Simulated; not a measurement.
# Magnetic state of LaCrAsO from several starts, part 2 of 2

Wanted: the moments of LaCrAsO and the energy of each order that was tried.

Plane-wave spin-polarised DFT; first run at PBEsol; each input names its own settings.

So far, largest site moment (μB): step 2 (order 1, typed as ferro ++) 2.11; step 3 (start 2: antiferro +−) 2.37.

## (4) Run 3 (antiferro q=(0,1/2,0) +−+−)

Level of this step: PBEsol; plane-wave spin-polarised DFT, collinear, default PAW files, self-consistent single point.

Wavevectors q are in fractions of the reciprocal vectors of the first cell as typed.

The cell is doubled to 16 atoms to hold this order.

Contents of input.yaml:

```yaml
crystal:
  lattice:
    - [4.0412, 0.0, 0.0]
    - [0.0, 8.0824, 0.0]
    - [0.0, 0.0, 8.9863]
  atoms:
    - { symbol: La, position: [0.5, 0.0, 0.1365] }
    - { symbol: La, position: [0.5, 0.5, 0.1365] }
    - { symbol: La, position: [0.0, 0.25, 0.8635] }
    - { symbol: La, position: [0.0, 0.75, 0.8635] }
    - { symbol: Cr, position: [0.0, 0.0, 0.5], spin: 2.5 }
    - { symbol: Cr, position: [0.0, 0.5, 0.5], spin: -2.5 }
    - { symbol: Cr, position: [0.5, 0.25, 0.5], spin: 2.5 }
    - { symbol: Cr, position: [0.5, 0.75, 0.5], spin: -2.5 }
    - { symbol: As, position: [0.5, 0.0, 0.6625] }
    - { symbol: As, position: [0.5, 0.5, 0.6625] }
    - { symbol: As, position: [0.0, 0.25, 0.3375] }
    - { symbol: As, position: [0.0, 0.75, 0.3375] }
    - { symbol: O, position: [0.0, 0.0, 0.0] }
    - { symbol: O, position: [0.0, 0.5, 0.0] }
    - { symbol: O, position: [0.5, 0.25, 0.0] }
    - { symbol: O, position: [0.5, 0.75, 0.0] }
magnetization:
  spin_polarized: true
kpoints:
  mp_grid: { grid: [8, 4, 4] }
hamiltonian:
  xc: pbesol
scf:
  occupations: { method: fermi_dirac, width: 0.1 }
  lower_state_search: "off"
checkpoint:
  write: ground.run
  compress: false
  write_wavefunctions: false
  write_every: 100000
```

Launch:

```sh
dft run input.yaml --threads 4 --pin off --max-ram 15360MiB --backend cpu --events-out ev --progress --plain --runs-dir out
```

Numbers of over 12 decimals in the logs are rounded to 6 here.

Log:

```text
[...]
Crystal: 16 atoms, lattice volume = 293.516 Å³
Basis set: ecut = 420 eV, 5749 PW (Γ)
Bands: 117, of which v1, the nominal top of the filled ones, is band 92 counted from 1 (91 counted from 0)
Symmetry: 4 space group operations
[...]
k-points: 50 of 128
[...]
Starting moments: Σ|m| = 10 μB on 4 of 16 sites
[...]
Free energy (F): -59555.195700 eV
[...]
Internal energy: -59554.858752 eV  (E = F + TS)
E sigma→0 (E₀):  -59555.027226 eV
Entropy (-TS):   -0.336948 eV (-21.059 meV/atom)
Fermi energy:    12.262749 eV
[...]
[key lines of the parts left out:]
SCF converged after 20 iterations
Magnetization: 0.0000 μB (92.0000 up, 92.0000 down)
```

Wall time 58 s (4 threads of Arm Neoverse V1, shared host); peak memory 2.4 GiB.

Site moment by atom:

| atom | site moment (μB) |
| --- | --- |
| La1 | 0.00 |
| La2 | 0.00 |
| La3 | 0.00 |
| La4 | 0.00 |
| Cr5 | 2.25 |
| Cr6 | -2.25 |
| Cr7 | 2.25 |
| Cr8 | -2.25 |
| As9 | -0.04 |
| As10 | 0.04 |
| As11 | -0.04 |
| As12 | 0.04 |
| O13 | 0.00 |
| O14 | 0.00 |
| O15 | 0.00 |
| O16 | 0.00 |

The run ends antiferromagnetic, with moments up to 2.25 μB, 4.05 meV an atom above the first run in free energy.

## (5) Run 4 (antiferro q=(1/2,1/2,0) +−+−)

The density is converged from the given moments; the state reached depends on that start.

The cell is doubled to 16 atoms to hold this order.

This run holds the same structure in another cell (a 4.041 → 8.082 Å, b 8.082 → 5.715 Å, γ 90.0 → 45.0°).

Contents of input.yaml:

```yaml
crystal:
  lattice:
    - [8.0824, 0.0, 0.0]
    - [4.0412, 4.0412, 0.0]
    - [0.0, 0.0, 8.9863]
  atoms:
    - { symbol: La, position: [0.25, 0.0, 0.1365] }
    - { symbol: La, position: [0.75, 0.0, 0.1365] }
    - { symbol: La, position: [0.75, 0.5, 0.8635] }
    - { symbol: La, position: [0.25, 0.5, 0.8635] }
    - { symbol: Cr, position: [0.0, 0.0, 0.5], spin: 2.5 }
    - { symbol: Cr, position: [0.5, 0.0, 0.5], spin: -2.5 }
    - { symbol: Cr, position: [0.0, 0.5, 0.5], spin: 2.5 }
    - { symbol: Cr, position: [0.5, 0.5, 0.5], spin: -2.5 }
    - { symbol: As, position: [0.25, 0.0, 0.6625] }
    - { symbol: As, position: [0.75, 0.0, 0.6625] }
    - { symbol: As, position: [0.75, 0.5, 0.3375] }
    - { symbol: As, position: [0.25, 0.5, 0.3375] }
    - { symbol: O, position: [0.0, 0.0, 0.0] }
    - { symbol: O, position: [0.5, 0.0, 0.0] }
    - { symbol: O, position: [0.0, 0.5, 0.0] }
    - { symbol: O, position: [0.5, 0.5, 0.0] }
magnetization:
  spin_polarized: true
kpoints:
  mp_grid: { grid: [4, 8, 4] }
hamiltonian:
  xc: pbesol
scf:
  occupations: { method: fermi_dirac, width: 0.1 }
  lower_state_search: "off"
checkpoint:
  write: ground.run
  compress: false
  write_wavefunctions: false
  write_every: 100000
```

Log:

```text
[...]
Crystal: 16 atoms, lattice volume = 293.516 Å³
Basis set: ecut = 420 eV, 5763 PW (Γ)
Bands: 117, of which v1, the nominal top of the filled ones, is band 92 counted from 1 (91 counted from 0)
Symmetry: 8 space group operations
[...]
k-points: 39 of 128
[...]
Starting moments: Σ|m| = 10 μB on 4 of 16 sites
[...]
Free energy (F): -59555.009665 eV
[...]
Internal energy: -59554.652157 eV  (E = F + TS)
E sigma→0 (E₀):  -59554.830911 eV
Entropy (-TS):   -0.357507 eV (-22.344 meV/atom)
Fermi energy:    12.230532 eV
[...]
[key lines of the parts left out:]
SCF converged after 20 iterations
Magnetization: 0.0000 μB (92.0000 up, 92.0000 down)
```

It took 41 s on 4 threads; peak memory 2.1 GiB; 2.7 min of CPU time.

The run ends antiferromagnetic, with moments up to 2.27 μB, 15.7 meV an atom above the first run in free energy.

## (6) The states side by side

Lowest of the starts tried; no proof of the ground state. Ranking, by row:

```
                 typed order        final state  order kept  energy over the lowest (meV an atom)  energy (meV a magnetic atom)  largest moment (μB)  net moment (μB a cell)  atoms
                antiferro +-  antiferromagnetic         yes                                     0                             0                2.372                       0      8
                    ferro ++      ferromagnetic         yes                                 29.93                         119.7                2.105                   4.517      8
  antiferro q=(0,1/2,0) +-+-  antiferromagnetic         yes                                 33.98                         135.9                2.251                       0     16
antiferro q=(1/2,1/2,0) +-+-  antiferromagnetic         yes                                 45.61                         182.4                2.268                       0     16
```

## (7) Against a Heisenberg model

Couplings from a run on the lowest state (constrained moments), the nearest shells, then any above a tenth of the largest J:

| pair | distance (Å) | mean J (meV) | range within the shell (meV) |
| --- | --- | --- | --- |
| Cr–Cr | 2.86 | -8.61 | 0 |
| Cr–Cr | 4.04 | 21.6 | 0 |
| Cr–Cr | 5.72 | -5.13 | 0 |
| Cr–Cr | 6.39 | 0.490 | 0 |
| Cr–Cr | 8.08 | -0.131 | 0 |
| Cr–Cr | 8.57 | -0.931 | 0 |
| Cr–Cr | 8.99 | 0.00569 | 0 |
| Cr–Cr | 9.04 | 0.676 | 0 |

With E = −Σ J e·e over ordered pairs, summed pair by pair out to 11.43 Å, the orders cost (meV a magnetic atom):

```csv
typed order,self-consistent,from the couplings
antiferro +-,0.0,0.0
ferro ++,119.7,78.0
"antiferro q=(0,1/2,0) +-+-",135.9,89.8
"antiferro q=(1/2,1/2,0) +-+-",182.4,222.8
```

## (8) Outcome

```json
{"lowest state found": "antiferromagnetic (typed antiferro +−)", "largest site moment in that state": "2.37 μB", "net moment a cell in that state": "0 μB", "next state": "ferromagnetic, 120 meV a magnetic atom higher"}
```

In words: Of the runs that finished, the antiferromagnetic state from the start «antiferro +−» lies lowest, with moments up to 2.37 μB, 120 meV a magnetic atom below the next, a ferromagnetic state. A coupling run on the lowest state with moments reads a negative rotation (-0.42 meV a cell at q = (0.00, 0.00, -0.50) of its cell, a point of a coarse mesh), so another order, collinear or not, may lie lower; for orders in the ranking the self-consistent energies outweigh this reading. The couplings rank the orders as the self-consistent runs do; the largest miss is 46.1 meV, on an order at 136 meV.

What this leaves open: Only free energies at a smearing of 0.1 eV are compared; with states at the Fermi level the differences shift at zero width. Only 4 distinct collinear end states were compared; further patterns, canted and longer-period orders are not in the ranking. The cell is a database entry; whether it is the phase that this substance takes at low temperature was not checked, so the results belong to this structure alone. The program's own search for lower states was off in the run that this rests on. This state has no gap, for one spin at least. Whether the real crystal is a metal was not checked: correlation or a distortion that this level or cell lacks can open a gap in such compounds.

[Logs and program files are shortened in this print: banners, set-up blocks, solver, clock and traceback lines can be left out without a mark of their own.]

[Logs are printed without paths, hosts, clocks, repeated set-up lines and the standing remarks that a program may print on its own settings, such as how far it seeks lower states.]

[Hosts, paths, dates, database ids (printed as entryN), source tags and the programs' standing remarks are cut or masked in the printed files.]

[Where a cell is said to come from a database of computed structures, the database is the Materials Project.]
